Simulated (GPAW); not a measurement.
**Dielectric function and optical constants of TiB**

Aim: the dielectric function of TiB, and the optical constants that follow from it. The cell comes from an older database entry, whose edges can differ from later determinations, mostly by under a per cent.

Method: DFT, PBE, plane-wave PAW (GPAW data sets), scalar-relativistic, RPA, optical limit, in GPAW 26.7.0.

The database entry behind the starting cell is an old determination (1949), so it need not match the best structure at ambient conditions.

**1. The structure**

Symmetry: F-43m, No. 216, cubic system. The conventional cell has a = 4.202 Å, b = 4.202 Å, c = 4.202 Å, α = 90.00°, β = 90.00°, γ = 90.00°. Nearest to Ti lie 4 B at 1.82 Å. Nearest to B lie 4 Ti at 1.82 Å. Farther neighbours are not listed.

Structure file:

```cif
data_structure
_symmetry_space_group_name_H-M 'F-43m'
_symmetry_Int_Tables_number 216
_cell_length_a 4.2020
_cell_length_b 4.2020
_cell_length_c 4.2020
_cell_angle_alpha 90.000
_cell_angle_beta 90.000
_cell_angle_gamma 90.000
_cell_volume 74.19
loop_
_atom_site_label
_atom_site_type_symbol
_atom_site_symmetry_multiplicity
_atom_site_Wyckoff_symbol
_atom_site_fract_x
_atom_site_fract_y
_atom_site_fract_z
_atom_site_occupancy
Ti1 Ti 4 c 0.25000 0.25000 0.25000 1
B1 B 4 a 0.00000 0.00000 0.00000 1
```

**2. Ground state**

The self-consistent density comes first; it also tells whether there is a gap, which decides the occupations and the need for a Drude term.

This step: DFT, PBE, plane-wave PAW (GPAW data sets), scalar-relativistic, ground state (GPAW 26.7.0).

File gs.py:

```python
from ase import Atoms
from ase.dft.bandgap import bandgap
from gpaw import GPAW, PW, FermiDirac

atoms = Atoms(['Ti', 'B'],
              cell=[[0.000000000000, 2.101000000000, 2.101000000000],
                    [2.101000000000, 0.000000000000, 2.101000000000],
                    [2.101000000000, 2.101000000000, 0.000000000000]],
              scaled_positions=[[0.750000000000, 0.750000000000, 0.750000000000],
                                [0.000000000000, 0.000000000000, 0.000000000000]],
              pbc=[True, True, True])
atoms.calc = GPAW(mode=PW(400), xc='PBE', kpts={'size': (9, 9, 9), 'gamma': True},
                  occupations=FermiDirac(0.05), maxiter=150, txt='gs.txt')
print('energy (eV)', atoms.get_potential_energy())
print('Fermi level (eV)', atoms.calc.get_fermi_level())
print('valence electrons', atoms.calc.get_number_of_electrons())
print('gap (eV)', bandgap(atoms.calc, output=None)[0])
print('direct gap (eV)', bandgap(atoms.calc, direct=True, output=None)[0])
atoms.calc.write('gs.gpw')
```

Command:

```
$ OMP_NUM_THREADS=1 python gs.py
```

Numbers of over 12 decimals in the logs are rounded to 6 here.

The log of the run:

```text
__  _  _
 | _ |_)|_||  |
 |__||  | ||/\| - 26.7.0

Versions:
  Python: 3.12.14
  ASE:    3.29.0
  Numpy:  2.5.5
  Scipy:  1.18.1
  Libxc:  7.0.0

Input parameters:
  mode=PW(ecut=400.0),
  kpts=MonkhorstPack(size=(9, 9, 9), gamma=True),
  maxiter=150,
  occupations=Occupations(name='fermi-dirac', width=0.05, fixmagmom=False),
  xc=XC(name='PBE')

Diagonalizing LCAO Hamiltonian
Converting LCAO to pw mode

                 Ti

       B

Atoms  # Å, Bohr magnetons
|   | symbol |        x |        y |        z |    initial magnetic moments |
| 0 |     Ti | 3.151500 | 3.151500 | 3.151500 | ( 0.0000,  0.0000,  0.0000) |
| 1 |      B | 0.000000 | 0.000000 | 0.000000 | ( 0.0000,  0.0000,  0.0000) |

Unit cell  # Å
| periodic |        x |        y |        z |  lengths |    angles |
|      yes | 0.000000 | 2.101000 | 2.101000 | 2.971263 | 60.000000 |
|      yes | 2.101000 | 0.000000 | 2.101000 | 2.971263 | 60.000000 |
|      yes | 2.101000 | 2.101000 | 0.000000 | 2.971263 | 60.000000 |

Number of symmetries: 24
Symmetry operations  # r_c * U_cc + t_c -> r_c
|    | kind |            matrix            |
|  0 |  E   |  1, 0, 0,  0, 1, 0,  0, 0, 1 |
|  1 |  σ   |  1, 0, 0,  0, 0, 1,  0, 1, 0 |
|  2 |  σ   |  1, 0,-1,  0, 1,-1,  0, 0,-1 |
|  3 |  C3  |  1, 0,-1,  0, 0,-1,  0, 1,-1 |
|  4 |  C3  |  1,-1, 0,  0,-1, 1,  0,-1, 0 |
|  5 |  σ   |  1,-1, 0,  0,-1, 0,  0,-1, 1 |
|  6 |  σ   |  0, 1, 0,  1, 0, 0,  0, 0, 1 |
|  7 |  C3  |  0, 1, 0,  0, 0, 1,  1, 0, 0 |
|  8 |  C2  |  0, 1,-1,  1, 0,-1,  0, 0,-1 |
|  9 |  S4  |  0, 1,-1,  0, 0,-1,  1, 0,-1 |
| 10 |  C3  |  0, 0, 1,  1, 0, 0,  0, 1, 0 |
| 11 |  σ   |  0, 0, 1,  0, 1, 0,  1, 0, 0 |
| 12 |  S4  |  0, 0,-1,  1, 0,-1,  0, 1,-1 |
| 13 |  C3  |  0, 0,-1,  0, 1,-1,  1, 0,-1 |
| 14 |  S4  |  0,-1, 1,  1,-1, 0,  0,-1, 0 |
| 15 |  C2  |  0,-1, 1,  0,-1, 0,  1,-1, 0 |
| 16 |  C3  |  0,-1, 0,  1,-1, 0,  0,-1, 1 |
| 17 |  S4  |  0,-1, 0,  0,-1, 1,  1,-1, 0 |
| 18 |  S4  | -1, 1, 0, -1, 0, 1, -1, 0, 0 |
| 19 |  C3  | -1, 1, 0, -1, 0, 0, -1, 0, 1 |
| 20 |  C3  | -1, 0, 1, -1, 1, 0, -1, 0, 0 |
| 21 |  S4  | -1, 0, 1, -1, 0, 0, -1, 1, 0 |
| 22 |  σ   | -1, 0, 0, -1, 1, 0, -1, 0, 1 |
| 23 |  C2  | -1, 0, 0, -1, 0, 1, -1, 1, 0 |

BZ-sampling:
  Number of BZ points: 729
  Number of IBZ points: 35

  Monkhorst-Pack size: [9, 9, 9]
  Monkhorst-Pack shift: [0, 0, 0]

K-points  # in reciprocal-cell coordinates
|     |                                coordinates |     weight |
|   0 | (  0.00000000,   0.00000000,   0.00000000) | 0.00137174 |
|   1 | (  0.11111111,   0.11111111,   0.00000000) | 0.00823045 |
|   2 | (  0.11111111,   0.11111111,   0.11111111) | 0.01097394 |
|   3 | (  0.22222222,   0.11111111,   0.11111111) | 0.01646091 |
|   4 | (  0.22222222,   0.22222222,   0.00000000) | 0.00823045 |
|   5 | (  0.22222222,   0.22222222,   0.11111111) | 0.03292181 |
|   6 | (  0.22222222,   0.22222222,   0.22222222) | 0.01097394 |
|   7 | (  0.33333333,   0.22222222,   0.11111111) | 0.03292181 |
|   8 | (  0.33333333,   0.22222222,   0.22222222) | 0.03292181 |
|   9 | (  0.33333333,   0.33333333,  -0.33333333) | 0.01646091 |
| ... |                                            |            |
|  34 | (  0.44444444,   0.44444444,   0.44444444) | 0.01097394 |

Plane wave coefficients: 347
Cutoff: 400.0 eV

Spin-components: 1 (collinear spins)
Bands:           13
Projectors:      11
Spin-degeneracy: 2
Datatype:        complex128

Parallelization:
  kpt:    1
  domain: 1
  band:   1

Density:
  Valence electrons: 15.0
  Components: 1
  Grid points: [14 14 14]
  Charge: 0.0  # |e|

Potential:
  Grid points: [14 14 14]

species:
  Ti:
    name:    Titanium
    id:
    Z:       22.0
    valence: 12
    core:    10
    charge:  0.0  # [|e|]
    compensation charges:
      type: gauss
      rc: 0.38  # [Å]
      lmax: 2
    cutoffs:
      filter: 2.23  # [Å]
      core: 1.02  # [Å]
    projectors
    | kind |    occ | energy [eV] | rcut [Å] |
    |   3s |  2.000 |     -62.623 |    1.270 |
    |   4s |  2.000 |      -4.466 |    1.270 |
    |   3p |  6.000 |     -38.862 |    1.058 |
    |   4p |  0.000 |      -1.466 |    1.058 |
    |   3d |  2.000 |      -4.258 |    1.058 |
    |    d |        |      22.953 |    1.058 |

    Using partial waves for Ti as LCAO basis

  B:
    name:    Boron
    id:
    Z:       5.0
    valence: 3
    core:    2
    charge:  0.0  # [|e|]
    compensation charges:
      type: gauss
      rc: 0.20  # [Å]
      lmax: 2
    cutoffs:
      filter: 1.14  # [Å]
      core: 1.38  # [Å]
    projectors
    | kind |    occ | energy [eV] | rcut [Å] |
    |   2s |  2.000 |      -9.443 |    0.635 |
    |   2p |  1.000 |      -3.606 |    0.635 |
    |    s |        |      17.768 |    0.635 |
    |    p |        |      23.605 |    0.635 |
    |    d |        |       0.000 |    0.635 |

    Using partial waves for B as LCAO basis

Reference energy: -23893.503849  # eV

eigensolver:
  PPCG
  Converge bands: occupied
  niter=2

density mixing:
  MSR1-Mixer
  Pratt-step length: 0.05
  Maximum mixing coefficient: 0.75
  Old densities: 10
  SVD Regularization: 0.005
  Good broyden scale: 1.0
  Trust region scale: 1.0
  Backstep threshold: 4.0
  History deletion threshold: 6.0
  Fourier metric: weight=20.0, sigma=0.015

occupation numbers:
  Fermi-Dirac:
    width: 0.0500  # eV

poisson solver:
  ecut: 3200.0  # eV

xc functional:
  name: PBE with 2 nearest neighbor stencil

convergence criteria:
- Maximum [total energy] change in last 3 cyles: 0.0005 eV / valence electron
- Maximum integral of absolute [dens]ity change: 0.0001 electrons / valence electron
- Maximum integral of absolute [eigenst]ate change: 4e-08 eV^2 / valence electron
maximum number of iterations: 150

SCF iterations
|iter     |      energy | eigst |  dens |
|iter:   1||  -10.179655 | -0.23 |       |
|iter:   2||   -9.810076 | -1.88 | -0.86 |
|iter:   3||   -8.716904 | -0.85 | -0.91 |
|iter:   4||   -8.717548 | -2.24 | -1.70 |
|iter:   5||   -8.721447c| -3.27 | -2.11 |
|iter:   6||   -8.722690c| -4.11 | -2.55 |
|iter:   7||   -8.722685c| -5.79 | -3.59 |
|iter:   8||   -8.722686c| -7.11 | -4.06c|
|iter:   9||   -8.722686c| -8.24c| -5.25c|

Converged in 9 steps
SCF loop duration: 2.778 s (0.309 s/step)
Energy contributions relative to reference atoms: (reference = -23893.503849)

Energy contributions:
  Kinetic:          52.238581
  Coulomb:         -38.082524
  Zero:              0.005387
  External:          0.000000
  Xc:              -22.880158
  Entropy:          -0.007941
  Spinorbit:         0.000000
  ----------------------------
  Free energy:      -8.726656
  Extrapolated:     -8.722686

dipole moment: (-2.254442, -2.254442, -2.254442)  # |e|*Ang

Fermi level: 10.554
Eigenvalues  # (at kpt = [0.000, 0.000, 0.000])
| band index |      eig [eV] | occ [0-2] |
|          0 |       -44.280 |     2.000 |
|          1 |       -20.426 |     2.000 |
|          2 |       -20.426 |     2.000 |
|          3 |       -20.426 |     2.000 |
|          4 |         1.575 |     2.000 |
|          5 |         8.574 |     2.000 |
|          6 |         8.574 |     2.000 |
|          7 |         8.574 |     2.000 |
|          8 |        13.795 |     0.000 |
|          9 |        13.795 |     0.000 |
|         10 |        22.757 |     0.000 |
|         11 |        23.282 |     0.000 |
|         12 |        23.282 |     0.000 |

No gap
No difference between direct/indirect transitions

--- standard output ---
energy (eV) -8.722686
Fermi level (eV) 10.553724
valence electrons 15.0
gap (eV) 0.0
direct gap (eV) 0.0
```

Wall time 4.9 s (1 thread of Intel Xeon Platinum 8375C at 2.90GHz (Ice Lake), shared host); peak memory 0.13 GiB.

Read-outs, printed or worked out from the files:

| Quantity | Value |
| --- | --- |
| energy | -8.723 eV |
| Fermi energy | 10.55 eV |
| electrons | 15 |

There are states at the Fermi level within the smearing, so the occupations stay smeared and the carriers get a Drude term.

**3. Bands for the response**

At the fixed density, many empty bands are solved on the mesh of the response, since the spectrum sums over them.

This step: DFT, PBE, plane-wave PAW (GPAW data sets), scalar-relativistic, bands at fixed density (GPAW 26.7.0).

File nscf.py:

```python
from ase.dft.bandgap import bandgap
from gpaw import GPAW, FermiDirac

calc = GPAW('gs.gpw').fixed_density(kpts={'size': (24, 24, 24), 'gamma': True}, nbands=26, convergence={'bands': 20},
                                    occupations=FermiDirac(0.05), txt='nscf.txt')
print('gap (eV)', bandgap(calc, output=None)[0])
print('direct gap (eV)', bandgap(calc, direct=True, output=None)[0])
print('top band over the Fermi level (eV)', min(calc.get_eigenvalues(kpt=k)[19] for k in range(len(calc.get_ibz_k_points()))) - calc.get_fermi_level())
calc.write('full.gpw', mode='all')
```

Command:

```
$ OMP_NUM_THREADS=1 python nscf.py
```

The log of the run:

```text
Diagonalizing LCAO Hamiltonian
Converting LCAO to pw mode
convergence criteria:
- Maximum integral of absolute [eigenst]ate change: 4e-08 eV^2 / valence electron
maximum number of iterations: 150

SCF iterations
|iter     |      energy | eigst |  dens |
|iter:   1||             | +2.14 |       |
|iter:   2||             | -0.18 |       |
|iter:   3||             | -2.09 |       |
|iter:   4||             | -3.98 |       |
|iter:   5||             | -5.95 |       |
|iter:   6||             | -7.56c|       |
SCF steps: 6
  __  _  _
 | _ |_)|_||  |
 |__||  | ||/\| - 26.7.0

Versions:
  Python: 3.12.14
  ASE:    3.29.0
  Numpy:  2.5.5
  Scipy:  1.18.1
  Libxc:  7.0.0

Input parameters:
  mode=PW(ecut=400.0),
  convergence={'bands': 20},
  gpts=array([14, 14, 14]),
  kpts=MonkhorstPack(size=(24, 24, 24), gamma=True),
  maxiter=150,
  nbands=26,
  occupations=Occupations(name='fermi-dirac', width=0.05, fixmagmom=False),
  parallel={},
  xc=XC(name='PBE')

--- standard output ---
gap (eV) 0.0
direct gap (eV) 0.0
top band over the Fermi level (eV) 25.300245
```

The job ended after 40 s (1 thread; peak memory 0.23 GiB).

(Part 1 of 2 ends here.)

[Machine, clock and banner lines and Python warnings are left out of the logs.]

[Logs are printed without paths, hosts, clocks, repeated set-up lines and the standing remarks that a program may print on its own settings, such as how far it seeks lower states.]

[Hosts, paths, dates, database ids (printed as entryN), source tags and the programs' standing remarks are cut or masked in the printed files.]
